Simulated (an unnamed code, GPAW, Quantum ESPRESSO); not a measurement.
# Bilayer T-SnS2: surface electronic structure, part 8 of 9

Aim: the bands that angle-resolved photoemission would see on bilayer T-SnS2, and the vacuum level.

unnamed code, Quantum ESPRESSO 7.5 and GPAW 26.7.0; DFT, PBEsol, plane-wave PAW, default files, scalar-relativistic (the session's first sound run).

So far, gap on the k-mesh (eV): step 3 (relaxation, PBEsol) 1.36; step 4 (bands by layer, PBEsol) 1.36; step 5 (with spin–orbit coupling, PBEsol spin-orbit) 1.36; step 6 (the same cell in Quantum ESPRESSO) 1.36; step 10 (GPAW, plane waves, PBEsol, GPAW) 1.37.

### Step 11. GPAW with atomic orbitals

This step: DFT, PBEsol, PAW datasets of GPAW, numerical atomic orbitals (LCAO), scalar-relativistic (GPAW 26.7.0).

An atomic-orbital basis pays off in large cells; this run shows what it costs in accuracy.

run.py

```python
import json
import numpy as np
from ase import Atoms
from ase.parallel import paropen
from gpaw import GPAW, PW, FermiDirac, Mixer, MixerDif, setup_paths

setup_paths.insert(0, '.')
atoms = Atoms(['S', 'Sn', 'S', 'S', 'Sn', 'S'],
              cell=[[3.623382, 0.0, -0.0], [-1.811691, 3.137941, -0.0], [-0.0, -0.0, 24.091539]],
              scaled_positions=[[0.333333, 0.666667, 0.677964], [0.666667, 0.333333, 0.616726], [-0.0, 0.0, 0.555402], [0.666667, 0.333333, 0.444594], [0.333333, 0.666667, 0.383327], [0.0, -0.0, 0.322]],
              pbc=(True, True, True))
params = dict(mode='lcao',
              xc='PBEsol',
              kpts={'size': (12, 12, 1), 'gamma': True},
              occupations=FermiDirac(0.02),
              nbands=-9,
              maxiter=200,
              txt='gs.txt',
              basis='dzp',
              h=0.2,
              mixer=Mixer(0.05, 8, 80))
atoms.calc = calc = GPAW(**params)
atoms.get_potential_energy()
ef = calc.get_fermi_level()
nk, ns = len(calc.get_ibz_k_points()), calc.get_number_of_spins()
out = dict(free=atoms.get_potential_energy(force_consistent=True), ef=ef, nel=calc.get_number_of_electrons(), cell=atoms.cell[:], frac=atoms.get_scaled_positions(wrap=False),
           eig=[[calc.get_eigenvalues(k, s) for k in range(nk)] for s in range(ns)], forces=atoms.get_forces(apply_constraint=False))
out['v'] = calc.get_electrostatic_potential().mean(axis=(0, 1))
out['site_potential'] = calc.get_atomic_electrostatic_potentials()
dos = calc.dos(shift_fermi_level=False)
e = ef + np.arange(-30, 12, 0.05)
out['e'], out['dos'] = e - ef, dos.raw_dos(e, width=0.12)
kpts = [[0.333333, 0.333333, 0.0], [0.316667, 0.316667, 0.0], [0.3, 0.3, 0.0], [0.283333, 0.283333, 0.0], ..., [0.35, 0.3, 0.0]]  # list cut here
bands = calc.fixed_density(kpts=kpts, symmetry='off', txt='bands.txt')
out['band_e'] = [[bands.get_eigenvalues(k, s) for k in range(len(kpts))] for s in range(ns)]
bands.write('bands.gpw', mode='all')
with paropen('out.json', 'w') as f:
    json.dump(out, f, default=lambda a: a.tolist())
```

Run with:

```
$ gpaw-setup -f PBEsol S > setup.log
$ gpaw-setup -f PBEsol Sn > setup.log
$ OMP_NUM_THREADS=1 mpirun -n 4 gpaw python run.py > run.log
```

Numbers of over 12 decimals in the logs are rounded to 6 here.

Output:

```text
__  _  _
 | _ |_)|_||  |
 |__||  | ||/\| - 26.7.0

units:  Angstrom and eV
cores:  4
OpenMP: True

Versions:

Paths:

Git-hashes:

OMP_NUM_THREADS: 1

Environment variables:
  GPAW_CPUPY:          False
  GPAW_DEBUG:          False
  GPAW_MPI_BACKEND:    cgpaw
  GPAW_MPI_OPTIONS:    None
  GPAW_NO_C_EXTENSION: False
  GPAW_NO_GPU_MPI:     False
  GPAW_TRACE:          False
  GPAW_USE_GPUS:       False

Input parameters:
  mode=LCAO(),
  basis={'default': 'dzp'},
  h=0.2,
  kpts=MonkhorstPack(size=(12, 12, 1), gamma=True),
  maxiter=200,
  mixer=Pulay(name='pulay', nmaxold=8, beta=0.05, weight=80, sigma=0.015, g_ss=None),
  nbands=-9,
  occupations=Occupations(name='fermi-dirac', width=0.02, fixmagmom=False),
  xc=XC(name='PBEsol')

         S

            Sn

       S

            S
         Sn

       S

Atoms  # Å, Bohr magnetons
|   | symbol |         x |        y |         z |    initial magnetic moments |
|---|--------|-----------|----------|-----------|-----------------------------|
| 0 |      S | -0.000002 | 2.091962 | 16.333196 | ( 0.0000,  0.0000,  0.0000) |
| 1 |     Sn |  1.811693 | 1.045979 | 14.857878 | ( 0.0000,  0.0000,  0.0000) |
| 2 |      S |  0.000000 | 0.000000 | 13.380489 | ( 0.0000,  0.0000,  0.0000) |
| 3 |      S |  1.811693 | 1.045979 | 10.710954 | ( 0.0000,  0.0000,  0.0000) |
| 4 |     Sn | -0.000002 | 2.091962 |  9.234937 | ( 0.0000,  0.0000,  0.0000) |
| 5 |      S |  0.000000 | 0.000000 |  7.757476 | ( 0.0000,  0.0000,  0.0000) |

Unit cell  # Å
| periodic |         x |         y |         z |   lengths |     angles |
|----------|-----------|-----------|-----------|-----------|------------|
|      yes |  3.623382 |  0.000000 | -0.000000 |  3.623382 |  90.000000 |
|      yes | -1.811691 |  3.137941 | -0.000000 |  3.623382 |  90.000000 |
|      yes | -0.000000 | -0.000000 | 24.091539 | 24.091539 | 119.999999 |

Number of symmetries: 1
Symmetry operations  # r_c * U_cc + t_c -> r_c
|   | kind |            matrix            |
|---|------|------------------------------|
| 0 |  E   |  1, 0, 0,  0, 1, 0,  0, 0, 1 |

BZ-sampling:
  Number of BZ points: 144
  Number of IBZ points: 74

  Monkhorst-Pack size: [12, 12, 1]
  Monkhorst-Pack shift: [0.041667, 0.041667, 0.0]

K-points  # in reciprocal-cell coordinates
|     |                                coordinates |     weight |
|-----|--------------------------------------------|------------|
|   0 | ( -0.00000000,  -0.00000000,   0.00000000) | 0.00694444 |
|   1 | ( -0.00000000,   0.08333333,   0.00000000) | 0.01388889 |
|   2 | ( -0.00000000,   0.16666667,   0.00000000) | 0.01388889 |
|   3 | ( -0.00000000,   0.25000000,   0.00000000) | 0.01388889 |
|   4 | ( -0.00000000,   0.33333333,   0.00000000) | 0.01388889 |
|   5 | ( -0.00000000,   0.41666667,   0.00000000) | 0.01388889 |
|   6 | ( -0.00000000,   0.50000000,   0.00000000) | 0.00694444 |
|   7 | (  0.08333333,  -0.41666667,   0.00000000) | 0.01388889 |
|   8 | (  0.08333333,  -0.33333333,   0.00000000) | 0.01388889 |
|   9 | (  0.08333333,  -0.25000000,   0.00000000) | 0.01388889 |
| ... |                                            |            |
|  73 | (  0.50000000,   0.50000000,   0.00000000) | 0.00694444 |

basis functions: 98
Spin-components: 1 (collinear spins)
Bands:           35
Projectors:      32
Spin-degeneracy: 2
Datatype:        <class 'complex'>

  Storage: CPU
  Wave functions: 4_061_120 bytes (1_015_280 per core)

Parallelization:
  kpt:    4
  domain: 1
  band:   1

Density:
  Valence electrons: 52.0
  Components: 1
  Grid points: [ 16  16 120]
  Charge: 0.0  # |e|

Potential:
  Grid points: [ 16  16 120]

species:
  S:
    name:    Sulfur
    Z:       16.0
    valence: 6
    core:    10
    charge:  0.0  # [|e|]
    compensation charges:
      type: gauss
      rc: 0.24  # [Å]
      lmax: 2
    cutoffs:
      filter: 1.77  # [Å]
      core: 1.66  # [Å]
    projectors
    | kind |    occ | energy [eV] | rcut [Å] |
    |------|--------|-------------|----------|
    |   3s |  2.000 |     -17.192 |    0.974 |
    |   3p |  4.000 |      -6.978 |    0.979 |
    |    s |        |      10.020 |    0.974 |
    |    p |        |      20.234 |    0.979 |
    |    d |        |       0.000 |    0.900 |

    LCAO basis set for S:
      Name: dzp
      File: S.dzp.basis.gz
      Number of radial functions: 5
      Number of spherical harmonics: 13
        l=0, rc=5.5156 Bohr: 3s-sz confined orbital
        l=1, rc=6.9375 Bohr: 3p-sz confined orbital
        l=0, rc=3.0469 Bohr: 3s-dz split-valence wave
        l=1, rc=3.9375 Bohr: 3p-dz split-valence wave
        l=2, rc=6.9375 Bohr: d-type Gaussian polarization
      Number of RI-basis functions 0

  Sn:
    name:    Tin
    Z:       50.0
    valence: 14
    core:    36
    charge:  0.0  # [|e|]
    compensation charges:
      type: gauss
      rc: 0.38  # [Å]
      lmax: 2
    cutoffs:
      filter: 2.23  # [Å]
      core: 2.35  # [Å]
    projectors
    | kind |    occ | energy [eV] | rcut [Å] |
    |------|--------|-------------|----------|
    |   5s |  2.000 |     -10.584 |    1.201 |
    |   5p |  2.000 |      -3.711 |    1.270 |
    |   4d | 10.000 |     -25.798 |    1.185 |
    |    s |        |      16.628 |    1.201 |
    |    p |        |      23.501 |    1.270 |
    |    d |        |       1.413 |    1.185 |

    LCAO basis set for Sn:
      Name: dzp
      File: Sn.dzp.basis.gz
      Number of radial functions: 7
      Number of spherical harmonics: 23
        l=0, rc=7.1250 Bohr: 5s-sz confined orbital
        l=1, rc=9.5469 Bohr: 5p-sz confined orbital
        l=2, rc=4.0625 Bohr: 4d-sz confined orbital
        l=0, rc=4.1250 Bohr: 5s-dz split-valence wave
        l=1, rc=5.6719 Bohr: 5p-dz split-valence wave
        l=2, rc=2.5938 Bohr: 4d-dz split-valence wave
        l=2, rc=9.5469 Bohr: d-type Gaussian polarization
      Number of RI-basis functions 0

Reference energy: -379232.604010  # eV

eigensolver:
  <gpaw.new.lcao.eigensolver.LCAOEigensolver object at 0x7e6236f11c0>
density mixing:
  Pulay-Mixer
  Linear mixing parameters: 0.05
  Old densities: 8
  Fourier metric: weight=80, sigma=0.015

occupation numbers:
  Fermi-Dirac:
    width: 0.0200  # eV

FastPoissonSolver using
    Stencil: 8*3+1=25 point O(h^6) finite-difference Laplacian
    FFT axes: [np.int64(0), np.int64(1), np.int64(2)]
    FST axes: []

xc functional:
  name: PBEsol with 2 nearest neighbor stencil
interpolation: tri-quintic # 5. degree polynomial

         S

            Sn

       S

            S
         Sn

       S

Atoms  # Å, Bohr magnetons
[...]
|----------|-----------|-----------|-----------|-----------|------------|
|      yes |  3.623382 |  0.000000 | -0.000000 |  3.623382 |  90.000000 |
|      yes | -1.811691 |  3.137941 | -0.000000 |  3.623382 |  90.000000 |
|      yes | -0.000000 | -0.000000 | 24.091539 | 24.091539 | 119.999999 |

Number of symmetries: 1
Symmetry operations  # r_c * U_cc + t_c -> r_c
|   | kind |            matrix            |
|---|------|------------------------------|
| 0 |  E   |  1, 0, 0,  0, 1, 0,  0, 0, 1 |

BZ-sampling:
  Number of BZ points: 144
  Number of IBZ points: 74

  Monkhorst-Pack size: [12, 12, 1]
  Monkhorst-Pack shift: [0.041667, 0.041667, 0.0]

K-points  # in reciprocal-cell coordinates
|     |                                coordinates |     weight |
|-----|--------------------------------------------|------------|
|   0 | ( -0.00000000,  -0.00000000,   0.00000000) | 0.00694444 |
|   1 | ( -0.00000000,   0.08333333,   0.00000000) | 0.01388889 |
|   2 | ( -0.00000000,   0.16666667,   0.00000000) | 0.01388889 |
|   3 | ( -0.00000000,   0.25000000,   0.00000000) | 0.01388889 |
|   4 | ( -0.00000000,   0.33333333,   0.00000000) | 0.01388889 |
|   5 | ( -0.00000000,   0.41666667,   0.00000000) | 0.01388889 |
|   6 | ( -0.00000000,   0.50000000,   0.00000000) | 0.00694444 |
|   7 | (  0.08333333,  -0.41666667,   0.00000000) | 0.01388889 |
|   8 | (  0.08333333,  -0.33333333,   0.00000000) | 0.01388889 |
|   9 | (  0.08333333,  -0.25000000,   0.00000000) | 0.01388889 |
| ... |                                            |            |
|  73 | (  0.50000000,   0.50000000,   0.00000000) | 0.00694444 |

basis functions: 98
Spin-components: 1 (collinear spins)
Bands:           35
Projectors:      32
Spin-degeneracy: 2
Datatype:        <class 'complex'>

  Storage: CPU
  Wave functions: 4_061_120 bytes (1_015_280 per core)

Parallelization:
  kpt:    4
  domain: 1
  band:   1

Density:
  Valence electrons: 52.0
  Components: 1
  Grid points: [ 16  16 120]
  Charge: 0.0  # |e|

Potential:
  Grid points: [ 16  16 120]

species:
  S:
    name:    Sulfur
    Z:       16.0
    valence: 6
    core:    10
    charge:  0.0  # [|e|]
    compensation charges:
      type: gauss
      rc: 0.24  # [Å]
      lmax: 2
    cutoffs:
      filter: 1.77  # [Å]
      core: 1.66  # [Å]
    projectors
    | kind |    occ | energy [eV] | rcut [Å] |
    |------|--------|-------------|----------|
    |   3s |  2.000 |     -17.192 |    0.974 |
    |   3p |  4.000 |      -6.978 |    0.979 |
    |    s |        |      10.020 |    0.974 |
    |    p |        |      20.234 |    0.979 |
    |    d |        |       0.000 |    0.900 |

    LCAO basis set for S:
      Name: dzp
      File: S.dzp.basis.gz
      Number of radial functions: 5
      Number of spherical harmonics: 13
        l=0, rc=5.5156 Bohr: 3s-sz confined orbital
        l=1, rc=6.9375 Bohr: 3p-sz confined orbital
        l=0, rc=3.0469 Bohr: 3s-dz split-valence wave
        l=1, rc=3.9375 Bohr: 3p-dz split-valence wave
        l=2, rc=6.9375 Bohr: d-type Gaussian polarization
      Number of RI-basis functions 0

  Sn:
    name:    Tin
    Z:       50.0
    valence: 14
    core:    36
    charge:  0.0  # [|e|]
    compensation charges:
      type: gauss
      rc: 0.38  # [Å]
      lmax: 2
    cutoffs:
      filter: 2.23  # [Å]
      core: 2.35  # [Å]
    projectors
    | kind |    occ | energy [eV] | rcut [Å] |
    |------|--------|-------------|----------|
    |   5s |  2.000 |     -10.584 |    1.201 |
    |   5p |  2.000 |      -3.711 |    1.270 |
    |   4d | 10.000 |     -25.798 |    1.185 |
    |    s |        |      16.628 |    1.201 |
    |    p |        |      23.501 |    1.270 |
    |    d |        |       1.413 |    1.185 |

    LCAO basis set for Sn:
      Name: dzp
      File: Sn.dzp.basis.gz
      Number of radial functions: 7
      Number of spherical harmonics: 23
        l=0, rc=7.1250 Bohr: 5s-sz confined orbital
        l=1, rc=9.5469 Bohr: 5p-sz confined orbital
        l=2, rc=4.0625 Bohr: 4d-sz confined orbital
        l=0, rc=4.1250 Bohr: 5s-dz split-valence wave
        l=1, rc=5.6719 Bohr: 5p-dz split-valence wave
        l=2, rc=2.5938 Bohr: 4d-dz split-valence wave
        l=2, rc=9.5469 Bohr: d-type Gaussian polarization
      Number of RI-basis functions 0

Reference energy: -379232.604010  # eV

eigensolver:
  <gpaw.new.lcao.eigensolver.LCAOEigensolver object at 0x7e6235d00b0>
density mixing:
  Pulay-Mixer
  Linear mixing parameters: 0.05
  Old densities: 8
  Fourier metric: weight=80, sigma=0.015

occupation numbers:
  Fermi-Dirac:
    width: 0.0200  # eV

FastPoissonSolver using
    Stencil: 8*3+1=25 point O(h^6) finite-difference Laplacian
    FFT axes: [np.int64(0), np.int64(1), np.int64(2)]
    FST axes: []

xc functional:
  name: PBEsol with 2 nearest neighbor stencil
interpolation: tri-quintic # 5. degree polynomial

convergence criteria:
- Maximum [total energy] change in last 3 cyles: 0.0005 eV / valence electron
- Maximum integral of absolute [dens]ity change: 0.0001 electrons / valence electron
- Maximum integral of absolute [eigenst]ate change: 4e-08 eV^2 / valence electron
maximum number of iterations: 200

SCF iterations
|iter     |      energy | eigst |  dens |
|---------|-------------|-------|-------|
|iter:   1|  -27.202346 |      c|       |
|iter:   2|  -27.093583 |      c| -1.30 |
|iter:   3|  -26.780910 |      c| -1.33 |
|iter:   4|  -26.747646 |      c| -1.57 |
|iter:   5|  -26.745533 |      c| -1.89 |
|iter:   6|  -26.741376c|      c| -1.92 |
|iter:   7|  -26.737194c|      c| -2.42 |
|iter:   8|  -26.737118c|      c| -2.97 |
|iter:   9|  -26.737083c|      c| -3.11 |
|iter:  10|  -26.737045c|      c| -3.23 |
|iter:  11|  -26.737044c|      c| -4.03c|

Converged in 11 steps
Energy contributions relative to reference atoms: (reference = -379232.604010)

Energy contributions:
  Kinetic:          60.513407
  Coulomb:         -54.211352
  Zero:              0.450570
  External:          0.000000
  Xc:              -33.489669
  Entropy:          -0.000000
  Spinorbit:         0.000000
  ----------------------------
  Free energy:     -26.737044
  Extrapolated:    -26.737044

dipole moment: (-11.630152, -20.157885, 0.006232)  # |e|*Ang

Fermi level: -0.070
Eigenvalues  # (at kpt = [-0.000, -0.000, 0.000])
| band index |      eig [eV] | occ [0-2] |
|------------|---------------|-----------|
|          0 |       -21.986 |     2.000 |
|        ... |               |           |
|         18 |        -1.670 |     2.000 |
|         19 |        -1.534 |     2.000 |
|         20 |        -1.534 |     2.000 |
|         21 |        -1.368 |     2.000 |
|         22 |        -1.315 |     2.000 |
|         23 |        -1.315 |     2.000 |
|         24 |        -1.193 |     2.000 |
|         25 |        -1.192 |     2.000 |
|         26 |         1.233 |     0.000 |
|         27 |         2.009 |     0.000 |
|         28 |         2.849 |     0.000 |
|         29 |         3.003 |     0.000 |
|         30 |         4.380 |     0.000 |
|         31 |         4.381 |     0.000 |
|         32 |         4.504 |     0.000 |
|         33 |         4.505 |     0.000 |
|         34 |         8.978 |     0.000 |

Gap: 1.374 eV
Transition (v -> c):
  (s=0, k=14, n=25, [0.08, 0.17, 0.00]) -> (s=0, k=73, n=26, [0.50, 0.50, 0.00])
Direct/indirect transitions are different
Direct gap: 1.645 eV
Transition at: (s=0, k=67, n=25, [0.50, -0.00, 0.00])

Forces  # eV/Ang
|        x |        y |        z |
|----------|----------|----------|
|  0.00085 | -0.00049 |  0.34778 |  # S    0
| -0.00012 |  0.00007 |  0.05165 |  # Sn   1
| -0.00087 |  0.00050 | -0.27807 |  # S    2
| -0.00081 |  0.00047 |  0.34390 |  # S    3
|  0.00009 | -0.00005 | -0.03532 |  # Sn   4
|  0.00086 | -0.00050 | -0.27914 |  # S    5

```

Numbers from this step:

| Item | Value |
| --- | --- |
| free energy | -26.74 eV |
| Fermi energy | -0.07012 eV |
| gap on the k-mesh | 1.374 eV |

A(k,E), total over k along the path and E. Zero: valence-band maximum.

Ten even steps from '_' (0.0 eV⁻¹) to '@' (9.2 eV⁻¹), each cell a mean:
```
____......::--==----==**##**++::__......__________::::______
________________..--..________::--::::::::--------..________
____________________::::..::--______________________________
______________________..::..________________________________
__________....::----..........::::__________________________
----------::....____....__....__..--::______________..------
________________________..__________..::::....__..::::______
________________________________________..::::::::__________
____________________________________________________________
____________________________________________________________
......----::..::--++##%%@@@@**======++======--::::::........
------......--++++----##++****==........::::------==--------
......::::--==::::--++......==++**--________________........
________::::____--==..________::..==++++--::......__________
____..--..__..----______________::__....--==++++++==--..____
..--::__::::----__________________::______________::::::::..
++==--::::::::______________________::..____________..----++
==------::..__________________________::--..________..::--==
__________________..............__________..------::..______
______________::::..............::::..______________________
__________::::______________________::::____________________
______..--..____________________________--::________________
```
Columns: k along the path (Å⁻¹) from 0 to 2.74; rows upwards: E (eV) from -6.73 to 5.69.

(Part 8 of 9 ends here.)

[Logs are printed without paths, hosts, clocks, repeated set-up lines and the standing remarks that a program may print on its own settings, such as how far it seeks lower states.]

[Hosts, paths, dates, database ids (printed as entryN), source tags and the programs' standing remarks are cut or masked in the printed files.]

[Maps of the electrostatic potential energy from the unnamed code leave out the sawtooth potential of an applied field or a dipole correction, so their vacuum need not be flat; work functions include it.]
